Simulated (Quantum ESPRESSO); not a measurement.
# BAs: band edges against volume

How do the gap and the masses of BAs follow its volume? The cell was relaxed beforehand at this level; its volume lies 2.0 % over that of the starting entry.

Main program and level: Quantum ESPRESSO 7.5; DFT PBE, scalar-relativistic, plane waves, PseudoDojo norm-conserving pseudopotentials, table sr-pbe-0.4.1-standard.

This is a report of a sequence of runs, with most program output left out.

**1. The structure**

Symmetry: F-43m, No. 216, cubic system. Conventional cell: a = 4.809 Å, b = 4.809 Å, c = 4.809 Å, α = 90.00°, β = 90.00°, γ = 90.00°. Nearest to B lie 4 As at 2.08 Å. As has 4 B at 2.08 Å nearest. Farther neighbours are not listed.

**2. Ground state**

The ground state of the cell from which the strained cells are made.

Contents of scf.in:

```
&control
   calculation = 'scf'
   prefix = 'x'
   outdir = './tmp'
   pseudo_dir = './pseudo'
   tprnfor = .true.
   tstress = .true.
/
&system
   ibrav = 0
   nat = 2
   ntyp = 2
   ecutwfc = 84.0
   occupations = 'fixed'
   nbnd = 11
/
&electrons
   conv_thr = 1.0d-12
   mixing_beta = 0.7
   electron_maxstep = 100
/
ATOMIC_SPECIES
 B      10.8100  B.upf
 As     74.9216  As.upf
CELL_PARAMETERS angstrom
     0.000000000    2.404386757    2.404386757
     2.404386757    0.000000000    2.404386757
     2.404386757    2.404386757    0.000000000
ATOMIC_POSITIONS crystal
 B      0.000000000   0.000000000   0.000000000
 As     0.750000000   0.750000000   0.750000000
K_POINTS automatic
 8 8 8 0 0 0
```

Command:

```
OMP_NUM_THREADS=1 mpirun -n 4 pw.x -nk 4 -in scf.in > scf.out
```

It took 5 s on 4 MPI ranks of AMD EPYC 7B13 (Zen 3), shared host; peak memory 0.08 GiB; 19 s of CPU time.

This step gave:

```yaml
free_energy: -2966.3016 eV
energy_per_atom: -1483.1508 eV
volume_per_atom: 13.90 Å³
pressure: 0.02 GPa
gap_on_the_ground_state_mesh: 1.227 eV
```

At this level the gap is 1.23 eV on the k-mesh of the self-consistent run, which can miss the band edges.

**3. Cell, V/V0 = 1**

The unstrained member of the series.

scf.in: that of step 2 with these lines changed.

```diff
@@ -13,7 +13,8 @@
    ecutwfc = 84.0
-   occupations = 'fixed'
-   nbnd = 11
+   occupations = 'smearing'
+   smearing = 'gaussian'
+   degauss = 0.001
 /
 &electrons
-   conv_thr = 1.0d-12
+   conv_thr = 1.0d-10
    mixing_beta = 0.7
```

The job ended after 4.5 s (4 MPI ranks; peak memory 0.08 GiB; 17 s of CPU time).

The pressure is 0.02 GPa.

The run ends at a pressure of 0.02 GPa.

**4. Band edges, V/V0 = 1**

Central differences along 13 directions give the curvature at each extremum. Two step lengths are used, which the caption names.

Contents of bands.in:

```
&control
  verbosity = 'high'
   calculation = 'bands'
   prefix = 'x'
   outdir = './tmp'
   pseudo_dir = './pseudo'
/
&system
  nbnd = 17
   ibrav = 0
   nat = 2
   ntyp = 2
   ecutwfc = 84.0
   occupations = 'smearing'
   smearing = 'gaussian'
   degauss = 0.001
/
&electrons
  diago_full_acc = .true.
  diago_thr_init = 1.0d-9
   conv_thr = 1.0d-10
   mixing_beta = 0.7
   electron_maxstep = 100
/
ATOMIC_SPECIES
 B      10.8100  B.upf
 As     74.9216  As.upf
CELL_PARAMETERS angstrom
     0.000000000    2.404386757    2.404386757
     2.404386757    0.000000000    2.404386757
     2.404386757    2.404386757    0.000000000
ATOMIC_POSITIONS crystal
 B      0.000000000   0.000000000   0.000000000
 As     0.750000000   0.750000000   0.750000000
K_POINTS crystal
 106
   0.000000000  0.397839150  0.397839150 1
   0.000000000  0.413145952  0.413145952 1
   0.015306801  0.397839150  0.413145952 1
   0.015306801  0.413145952  0.397839150 1
   0.010823543  0.408662694  0.419486237 1
  -0.010823543  0.408662694  0.397839150 1
   0.010823543  0.419486237  0.408662694 1
  -0.010823543  0.397839150  0.408662694 1
      [... 98 more points cut here ...]
```

Command:

```
OMP_NUM_THREADS=1 mpirun -n 4 pw.x -nk 4 -in bands.in > bands.out
```

The job ended after 9.5 s (4 MPI ranks; peak memory 0.09 GiB).

Principal masses from central differences at 0.008 and 0.03 1/Å; none where several bands meet, where no mass tensor could be fitted or where the gap at the point is too small for a parabola; 0.04 and 0.08 1/Å away from Γ, extrapolated to zero step, since the plane-wave count jumps with k. Band extrema:

```
      band     point  k1      k2      k3  valleys in the zone  degeneracy  E - E_VBM (eV)  direct gap there (eV)  m1 (m_e)  m2 (m_e)  m3 (m_e)  DOS mass of one valley (m_e)  conductivity mass (m_e)  non-parabolicity (1/eV)
conduction  Γ-X 0.80   0  0.3978  0.3978                    6           1           1.215                  4.974     0.216     0.216       1.1                         0.372                    0.295                        -
   valence         Γ   0       0       0                    1           3               0                  3.267         -         -         -                             -                        -                        -
```

The gap is 1.215 eV. Spin–orbit coupling, left out, would remix the top valence bands.

**5. Cell, V/V0 = 0.98**

The volume is imposed; shape and ions relax where symmetry leaves them free.

The cell differs from the one that the last finished run ended in (a 3.400 → 3.377 Å, b 3.400 → 3.377 Å, c 3.400 → 3.377 Å).

scf.in: that of step 3 with these lines changed.

```diff
@@ -26,5 +26,5 @@
 CELL_PARAMETERS angstrom
-     0.000000000    2.404386757    2.404386757
-     2.404386757    0.000000000    2.404386757
-     2.404386757    2.404386757    0.000000000
+     0.000000000    2.388249447    2.388249447
+     2.388249447    0.000000000    2.388249447
+     2.388249447    2.388249447    0.000000000
 ATOMIC_POSITIONS crystal
```

Command:

```
OMP_NUM_THREADS=1 mpirun -n 4 pw.x -nk 4 -in scf.in > scf.out
```

It took 4.5 s on 4 MPI ranks; peak memory 0.16 GiB; 17 s of CPU time.

The pressure is 2.79 GPa.

The run ends at a pressure of 2.79 GPa.

**6. Band edges, V/V0 = 0.98**

Contents of bands.in:

```
&control
  verbosity = 'high'
   calculation = 'bands'
   prefix = 'x'
   outdir = './tmp'
   pseudo_dir = './pseudo'
/
&system
  nbnd = 17
   ibrav = 0
   nat = 2
   ntyp = 2
   ecutwfc = 84.0
   occupations = 'smearing'
   smearing = 'gaussian'
   degauss = 0.001
/
&electrons
  diago_full_acc = .true.
  diago_thr_init = 1.0d-9
   conv_thr = 1.0d-10
   mixing_beta = 0.7
   electron_maxstep = 100
/
ATOMIC_SPECIES
 B      10.8100  B.upf
 As     74.9216  As.upf
CELL_PARAMETERS angstrom
     0.000000000    2.388249447    2.388249447
     2.388249447    0.000000000    2.388249447
     2.388249447    2.388249447    0.000000000
ATOMIC_POSITIONS crystal
 B      0.000000000   0.000000000   0.000000000
 As     0.750000000   0.750000000   0.750000000
K_POINTS crystal
 106
   0.000000000  0.398874171  0.398874171 1
   0.000000000  0.414078239  0.414078239 1
   0.015204068  0.398874171  0.414078239 1
   0.015204068  0.414078239  0.398874171 1
   0.010750900  0.409625071  0.420375971 1
  -0.010750900  0.409625071  0.398874171 1
   0.010750900  0.420375971  0.409625071 1
  -0.010750900  0.398874171  0.409625071 1
      [... 98 more points cut here ...]
```

Command:

```
OMP_NUM_THREADS=1 mpirun -n 4 pw.x -nk 4 -in bands.in > bands.out
```

It took 9.6 s on 4 MPI ranks; peak memory 0.16 GiB.

Principal masses from central differences at 0.008 and 0.03 1/Å; none where several bands meet, where no mass tensor could be fitted or where the gap at the point is too small for a parabola; 0.04 and 0.08 1/Å away from Γ, extrapolated to zero step, since the plane-wave count jumps with k. Band extrema:

```
      band     point  k1      k2      k3  valleys in the zone  degeneracy  E - E_VBM (eV)  direct gap there (eV)  m1 (m_e)  m2 (m_e)  m3 (m_e)  DOS mass of one valley (m_e)  conductivity mass (m_e)  non-parabolicity (1/eV)
conduction  Γ-X 0.80   0  0.3989  0.3989                    6           1           1.195                  5.038     0.215     0.215       1.1                          0.37                    0.294                        -
   valence         Γ   0       0       0                    1           3               0                  3.293         -         -         -                             -                        -                        -
```

The gap is 1.195 eV, -20 meV against the first member of the series.

**7. Cell, V/V0 = 1.02**

The cell differs from the one that the last finished run ended in (a 3.377 → 3.423 Å, b 3.377 → 3.423 Å, c 3.377 → 3.423 Å).

scf.in: that of step 5 with these lines changed.

```diff
@@ -26,5 +26,5 @@
 CELL_PARAMETERS angstrom
-     0.000000000    2.388249447    2.388249447
-     2.388249447    0.000000000    2.388249447
-     2.388249447    2.388249447    0.000000000
+     0.000000000    2.420310312    2.420310312
+     2.420310312    0.000000000    2.420310312
+     2.420310312    2.420310312    0.000000000
 ATOMIC_POSITIONS crystal
```

Command:

```
OMP_NUM_THREADS=1 mpirun -n 4 pw.x -nk 4 -in scf.in > scf.out
```

The job ended after 4.5 s (4 MPI ranks; peak memory 0.17 GiB).

The pressure is -2.48 GPa.

The run ends at a pressure of -2.48 GPa.

**8. Band edges, V/V0 = 1.02**

Contents of bands.in:

```
&control
  verbosity = 'high'
   calculation = 'bands'
   prefix = 'x'
   outdir = './tmp'
   pseudo_dir = './pseudo'
/
&system
  nbnd = 17
   ibrav = 0
   nat = 2
   ntyp = 2
   ecutwfc = 84.0
   occupations = 'smearing'
   smearing = 'gaussian'
   degauss = 0.001
/
&electrons
  diago_full_acc = .true.
  diago_thr_init = 1.0d-9
   conv_thr = 1.0d-10
   mixing_beta = 0.7
   electron_maxstep = 100
/
ATOMIC_SPECIES
 B      10.8100  B.upf
 As     74.9216  As.upf
CELL_PARAMETERS angstrom
     0.000000000    2.420310312    2.420310312
     2.420310312    0.000000000    2.420310312
     2.420310312    2.420310312    0.000000000
ATOMIC_POSITIONS crystal
 B      0.000000000   0.000000000   0.000000000
 As     0.750000000   0.750000000   0.750000000
K_POINTS crystal
 106
   0.000000000  0.397235603  0.397235603 1
   0.000000000  0.412643777  0.412643777 1
   0.015408174  0.397235603  0.412643777 1
   0.015408174  0.412643777  0.397235603 1
   0.010895224  0.408130827  0.419026052 1
  -0.010895224  0.408130827  0.397235603 1
   0.010895224  0.419026052  0.408130827 1
  -0.010895224  0.397235603  0.408130827 1
      [... 98 more points cut here ...]
```

Command:

```
OMP_NUM_THREADS=1 mpirun -n 4 pw.x -nk 4 -in bands.in > bands.out
```

The job ended after 10 s (4 MPI ranks; peak memory 0.17 GiB).

Principal masses from central differences at 0.008 and 0.03 1/Å; none where several bands meet, where no mass tensor could be fitted or where the gap at the point is too small for a parabola; 0.04 and 0.08 1/Å away from Γ, extrapolated to zero step, since the plane-wave count jumps with k. Band extrema:

```
      band     point  k1      k2      k3  valleys in the zone  degeneracy  E - E_VBM (eV)  direct gap there (eV)  m1 (m_e)  m2 (m_e)  m3 (m_e)  DOS mass of one valley (m_e)  conductivity mass (m_e)  non-parabolicity (1/eV)
conduction  Γ-X 0.79   0  0.3972  0.3972                    6           1           1.234                  4.913     0.217     0.217       1.1                         0.373                    0.297                        -
   valence         Γ   0       0       0                    1           3               0                  3.242         -         -         -                             -                        -                        -
```

The gap is 1.234 eV, +19 meV against the first member of the series.

**9. Cell, V/V0 = 0.96**

The cell differs from the one that the last finished run ended in (a 3.423 → 3.354 Å, b 3.423 → 3.354 Å, c 3.423 → 3.354 Å).

scf.in: that of step 7 with these lines changed.

```diff
@@ -26,5 +26,5 @@
 CELL_PARAMETERS angstrom
-     0.000000000    2.420310312    2.420310312
-     2.420310312    0.000000000    2.420310312
-     2.420310312    2.420310312    0.000000000
+     0.000000000    2.371891061    2.371891061
+     2.371891061    0.000000000    2.371891061
+     2.371891061    2.371891061    0.000000000
 ATOMIC_POSITIONS crystal
```

Command:

```
OMP_NUM_THREADS=1 mpirun -n 4 pw.x -nk 4 -in scf.in > scf.out
```

It took 4.4 s on 4 MPI ranks; peak memory 0.18 GiB; 17 s of CPU time.

The pressure is 5.86 GPa.

The run ends at a pressure of 5.86 GPa.

**10. Band edges, V/V0 = 0.96**

Contents of bands.in:

```
&control
  verbosity = 'high'
   calculation = 'bands'
   prefix = 'x'
   outdir = './tmp'
   pseudo_dir = './pseudo'
/
&system
  nbnd = 17
   ibrav = 0
   nat = 2
   ntyp = 2
   ecutwfc = 84.0
   occupations = 'smearing'
   smearing = 'gaussian'
   degauss = 0.001
/
&electrons
  diago_full_acc = .true.
  diago_thr_init = 1.0d-9
   conv_thr = 1.0d-10
   mixing_beta = 0.7
   electron_maxstep = 100
/
ATOMIC_SPECIES
 B      10.8100  B.upf
 As     74.9216  As.upf
CELL_PARAMETERS angstrom
     0.000000000    2.371891061    2.371891061
     2.371891061    0.000000000    2.371891061
     2.371891061    2.371891061    0.000000000
ATOMIC_POSITIONS crystal
 B      0.000000000   0.000000000   0.000000000
 As     0.750000000   0.750000000   0.750000000
K_POINTS crystal
 106
   0.000000000  0.399779292  0.399779292 1
   0.000000000  0.414879219  0.414879219 1
   0.015099927  0.399779292  0.414879219 1
   0.015099927  0.414879219  0.399779292 1
   0.010677261  0.410456553  0.421133814 1
  -0.010677261  0.410456553  0.399779292 1
   0.010677261  0.421133814  0.410456553 1
  -0.010677261  0.399779292  0.410456553 1
      [... 98 more points cut here ...]
```

Command:

```
OMP_NUM_THREADS=1 mpirun -n 4 pw.x -nk 4 -in bands.in > bands.out
```

Wall time 9.7 s (4 MPI ranks); peak memory 0.18 GiB; 38 s of CPU time.

Principal masses from central differences at 0.008 and 0.03 1/Å; none where several bands meet, where no mass tensor could be fitted or where the gap at the point is too small for a parabola; 0.04 and 0.08 1/Å away from Γ, extrapolated to zero step, since the plane-wave count jumps with k. Band extrema:

| band | point | k1 | k2 | k3 | valleys in the zone | degeneracy | E - E_VBM (eV) | direct gap there (eV) | m1 (m_e) | m2 (m_e) | m3 (m_e) | DOS mass of one valley (m_e) | conductivity mass (m_e) | non-parabolicity (1/eV) |
| --- | --- | --- | --- | --- | --- | --- | --- | --- | --- | --- | --- | --- | --- | --- |
| conduction | Γ-X 0.80 | 0 | 0.3998 | 0.3998 | 6 | 1 | 1.174 | 5.104 | 0.214 | 0.214 | 1.1 | 0.369 | 0.292 | - |
| valence | Γ | 0 | 0 | 0 | 1 | 3 | 0 | 3.319 | - | - | - | - | - | - |

The gap is 1.174 eV, -40 meV against the first member of the series.

**11. Cell, V/V0 = 1.04**

The cell differs from the one that the last finished run ended in (a 3.354 → 3.445 Å, b 3.354 → 3.445 Å, c 3.354 → 3.445 Å).

scf.in: that of step 9 with these lines changed.

```diff
@@ -26,5 +26,5 @@
 CELL_PARAMETERS angstrom
-     0.000000000    2.371891061    2.371891061
-     2.371891061    0.000000000    2.371891061
-     2.371891061    2.371891061    0.000000000
+     0.000000000    2.436027053    2.436027053
+     2.436027053    0.000000000    2.436027053
+     2.436027053    2.436027053    0.000000000
 ATOMIC_POSITIONS crystal
```

Command:

```
OMP_NUM_THREADS=1 mpirun -n 4 pw.x -nk 4 -in scf.in > scf.out
```

Run time: 4.6 s. Hardware: 4 MPI ranks; peak memory 0.18 GiB; 18 s of CPU time.

The pressure is -4.73 GPa.

The run ends at a pressure of -4.73 GPa.

**12. Band edges, V/V0 = 1.04**

Contents of bands.in:

```
&control
  verbosity = 'high'
   calculation = 'bands'
   prefix = 'x'
   outdir = './tmp'
   pseudo_dir = './pseudo'
/
&system
  nbnd = 17
   ibrav = 0
   nat = 2
   ntyp = 2
   ecutwfc = 84.0
   occupations = 'smearing'
   smearing = 'gaussian'
   degauss = 0.001
/
&electrons
  diago_full_acc = .true.
  diago_thr_init = 1.0d-9
   conv_thr = 1.0d-10
   mixing_beta = 0.7
   electron_maxstep = 100
/
ATOMIC_SPECIES
 B      10.8100  B.upf
 As     74.9216  As.upf
CELL_PARAMETERS angstrom
     0.000000000    2.436027053    2.436027053
     2.436027053    0.000000000    2.436027053
     2.436027053    2.436027053    0.000000000
ATOMIC_POSITIONS crystal
 B      0.000000000   0.000000000   0.000000000
 As     0.750000000   0.750000000   0.750000000
K_POINTS crystal
 106
   0.000000000  0.396492718  0.396492718 1
   0.000000000  0.412000948  0.412000948 1
   0.015508230  0.396492718  0.412000948 1
   0.015508230  0.412000948  0.396492718 1
   0.010965975  0.407458693  0.418424667 1
  -0.010965975  0.407458693  0.396492718 1
   0.010965975  0.418424667  0.407458693 1
  -0.010965975  0.396492718  0.407458693 1
      [... 98 more points cut here ...]
```

Command:

```
OMP_NUM_THREADS=1 mpirun -n 4 pw.x -nk 4 -in bands.in > bands.out
```

The job ended after 9.6 s (4 MPI ranks; peak memory 0.18 GiB).

Principal masses from central differences at 0.008 and 0.03 1/Å; none where several bands meet, where no mass tensor could be fitted or where the gap at the point is too small for a parabola; 0.04 and 0.08 1/Å away from Γ, extrapolated to zero step, since the plane-wave count jumps with k. Band extrema:

```csv
band,point,k1,k2,k3,valleys in the zone,degeneracy,E - E_VBM (eV),direct gap there (eV),m1 (m_e),m2 (m_e),m3 (m_e),DOS mass of one valley (m_e),conductivity mass (m_e),non-parabolicity (1/eV)
conduction,Γ-X 0.79,0,0.3965,0.3965,6,1,1.252,4.854,0.219,0.219,1.1,0.374,0.298,-
valence,Γ,0,0,0,1,3,0,3.219,-,-,-,-,-,-
```

The gap is 1.252 eV, +37 meV against the first member of the series.

**13. Cell, V/V0 = 0.94**

The cell differs from the one that the last finished run ended in (a 3.445 → 3.331 Å, b 3.445 → 3.331 Å, c 3.445 → 3.331 Å).

scf.in: that of step 11 with these lines changed.

```diff
@@ -26,5 +26,5 @@
 CELL_PARAMETERS angstrom
-     0.000000000    2.436027053    2.436027053
-     2.436027053    0.000000000    2.436027053
-     2.436027053    2.436027053    0.000000000
+     0.000000000    2.355303867    2.355303867
+     2.355303867    0.000000000    2.355303867
+     2.355303867    2.355303867    0.000000000
 ATOMIC_POSITIONS crystal
```

Command:

```
OMP_NUM_THREADS=1 mpirun -n 4 pw.x -nk 4 -in scf.in > scf.out
```

Run time: 4.5 s. Hardware: 4 MPI ranks; peak memory 0.18 GiB; 17 s of CPU time.

The pressure is 9.25 GPa.

The run ends at a pressure of 9.25 GPa.

**14. Band edges, V/V0 = 0.94**

Contents of bands.in:

```
&control
  verbosity = 'high'
   calculation = 'bands'
   prefix = 'x'
   outdir = './tmp'
   pseudo_dir = './pseudo'
/
&system
  nbnd = 17
   ibrav = 0
   nat = 2
   ntyp = 2
   ecutwfc = 84.0
   occupations = 'smearing'
   smearing = 'gaussian'
   degauss = 0.001
/
&electrons
  diago_full_acc = .true.
  diago_thr_init = 1.0d-9
   conv_thr = 1.0d-10
   mixing_beta = 0.7
   electron_maxstep = 100
/
ATOMIC_SPECIES
 B      10.8100  B.upf
 As     74.9216  As.upf
CELL_PARAMETERS angstrom
     0.000000000    2.355303867    2.355303867
     2.355303867    0.000000000    2.355303867
     2.355303867    2.355303867    0.000000000
ATOMIC_POSITIONS crystal
 B      0.000000000   0.000000000   0.000000000
 As     0.750000000   0.750000000   0.750000000
K_POINTS crystal
 106
   0.000000000  0.400755980  0.400755980 1
   0.000000000  0.415750310  0.415750310 1
   0.014994330  0.400755980  0.415750310 1
   0.014994330  0.415750310  0.400755980 1
   0.010602593  0.411358572  0.421961165 1
  -0.010602593  0.411358572  0.400755980 1
   0.010602593  0.421961165  0.411358572 1
  -0.010602593  0.400755980  0.411358572 1
      [... 98 more points cut here ...]
```

Command:

```
OMP_NUM_THREADS=1 mpirun -n 4 pw.x -nk 4 -in bands.in > bands.out
```

The job ended after 9.3 s (4 MPI ranks; peak memory 0.18 GiB; 37 s of CPU time).

Principal masses from central differences at 0.008 and 0.03 1/Å; none where several bands meet, where no mass tensor could be fitted or where the gap at the point is too small for a parabola; 0.04 and 0.08 1/Å away from Γ, extrapolated to zero step, since the plane-wave count jumps with k. Band extrema:

| band | point | k1 | k2 | k3 | valleys in the zone | degeneracy | E - E_VBM (eV) | direct gap there (eV) | m1 (m_e) | m2 (m_e) | m3 (m_e) | DOS mass of one valley (m_e) | conductivity mass (m_e) | non-parabolicity (1/eV) |
| --- | --- | --- | --- | --- | --- | --- | --- | --- | --- | --- | --- | --- | --- | --- |
| conduction | Γ-X 0.80 | 0 | 0.4008 | 0.4008 | 6 | 1 | 1.153 | 5.172 | 0.213 | 0.213 | 1.1 | 0.368 | 0.291 | - |
| valence | Γ | 0 | 0 | 0 | 1 | 3 | 0 | 3.348 | - | - | - | - | - | - |

The gap is 1.153 eV, -62 meV against the first member of the series.

**15. Cell, V/V0 = 1.06**

The cell differs from the one that the last finished run ended in (a 3.331 → 3.467 Å, b 3.331 → 3.467 Å, c 3.331 → 3.467 Å).

scf.in: that of step 13 with these lines changed.

```diff
@@ -26,5 +26,5 @@
 CELL_PARAMETERS angstrom
-     0.000000000    2.355303867    2.355303867
-     2.355303867    0.000000000    2.355303867
-     2.355303867    2.355303867    0.000000000
+     0.000000000    2.451543567    2.451543567
+     2.451543567    0.000000000    2.451543567
+     2.451543567    2.451543567    0.000000000
 ATOMIC_POSITIONS crystal
```

Command:

```
OMP_NUM_THREADS=1 mpirun -n 4 pw.x -nk 4 -in scf.in > scf.out
```

Wall time 4.8 s (4 MPI ranks); peak memory 0.18 GiB; 18 s of CPU time.

The pressure is -6.77 GPa.

The run ends at a pressure of -6.77 GPa.

[end of part 1 of 2]

[Launcher and loader lines and one remark on files are left out of these logs.]

[Logs are printed without paths, hosts, clocks, repeated set-up lines and the standing remarks that a program may print on its own settings, such as how far it seeks lower states.]

[Hosts, paths, dates, database ids (printed as entryN), source tags and the programs' standing remarks are cut or masked in the printed files.]
